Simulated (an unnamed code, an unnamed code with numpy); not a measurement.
## BiTeI: Seebeck coefficient, 300 K against p-type doping, fitted and tested on a withheld row

System: BiTeI, 1 Bi, 1 Te and 1 I in the cell, space group P3m1. Cell as run: a = 4.396, b = 4.396, c = 7.223 Å, angles 90.0, 90.0, 120.0°, 3 atoms. From the study “Carriers in BiTeI”.

Method: DFT LDA, scalar-relativistic, plane waves, norm-conserving pseudopotentials (unnamed code). Settings shared by all rows: cutoff 1120 eV, Gaussian occupations. Semilocal functionals usually give gaps that are too small, and light masses that are too light along with them. Spin–orbit coupling is left out, which can shift and split bands of the heavier elements. The cell is held at the given size, where this functional leaves a pressure of -1.5 GPa; gaps, masses and elastic constants belong to that cell.

Boltzmann transport in rigid bands with a constant relaxation time, without phonon drag. Mean of the diagonal.

Computed values, one withheld:

```
p-type doping (cm⁻³)  Seebeck coefficient, 300 K (μV/K)
            1.000e17                              832.7
            1.000e18                              634.3
            3.000e18                                  ?
            1.000e19                              436.3
            3.000e19                              342.5
            1.000e20                              241.9
            3.000e20                              157.0
            1.000e21                               83.4
```

Q: Fit the rows given and predict the Seebeck coefficient, 300 K at p-type doping = 3.000e18 cm⁻³.

**Law.** For a non-degenerate semiconductor the Seebeck coefficient moves by (k/e) ln 10 = 198 μV/K for each decade of carriers, a straight line in log10 n. Only rows with |S| over 200 μV/K (a picked bound, near the onset of degeneracy) and past any maximum of |S| are used. In symbols, S = c0 + c1 log10 n, with Seebeck coefficient, 300 K in μV/K.

**Fit.** Least squares on 5 rows: the means are 18.6954 for log10 n and 497.54 for the value; the sums about the means are Sxx = 5.76362 and Sxy = -1136.67. So c1 = Sxy/Sxx = -197.215 and c0 = 497.54 − c1 × 18.6954 = 4184.56.

```
p-type doping (cm⁻³)  log10 n  computed     fit  computed − fit
            1.000e17       17     832.7  831.91            0.79
            1.000e18       18     634.3  634.69           -0.39
            1.000e19       19     436.3  437.48           -1.18
            3.000e19   19.477     342.5  343.40           -0.90
            1.000e20       20     241.9  240.26            1.64
```

The slope is -197 μV/K a decade, 99 % of the non-degenerate 198.

**Prediction.** At p-type doping = 3.000e18 cm⁻³, log10 n = 18.477, so the law predicts 540.62 μV/K. The computed value is 539.7 μV/K, 0.92 below the prediction (0.2 % of it). The row lies between fitted rows, so this is an interpolation. The miss is about equal to the rms residual of the fit, 1.06.

Measured cost of this study's runs, whether or not they are used above (unnamed code, LDA, BiTeI, 3 atoms, cutoff 1120 eV), all on 4 threads of Arm Neoverse V1, shared host:

| run | k-mesh | dense mesh | runs | wall time |
| --- | --- | --- | --- | --- |
| SCF | 6×6×4 | – | 1 | 5.5 s |
| relaxation of atoms | 9×9×4 | – | 1 | 50 s |
| SCF, dense-mesh levels and bands, from a saved state | 9×9×4 | 12×12×6 | 1 | 48 s |
| SCF and states at listed k-points, from a saved state | 9×9×4 | – | 3 | 17 to 60 s each |

[Launcher and loader lines and one remark on files are left out of these logs.]

[Logs are printed without paths, hosts, clocks, repeated set-up lines and the standing remarks that a program may print on its own settings, such as how far it seeks lower states.]

[Hosts, paths, dates, database ids (printed as entryN), source tags and the programs' standing remarks are cut or masked in the printed files.]
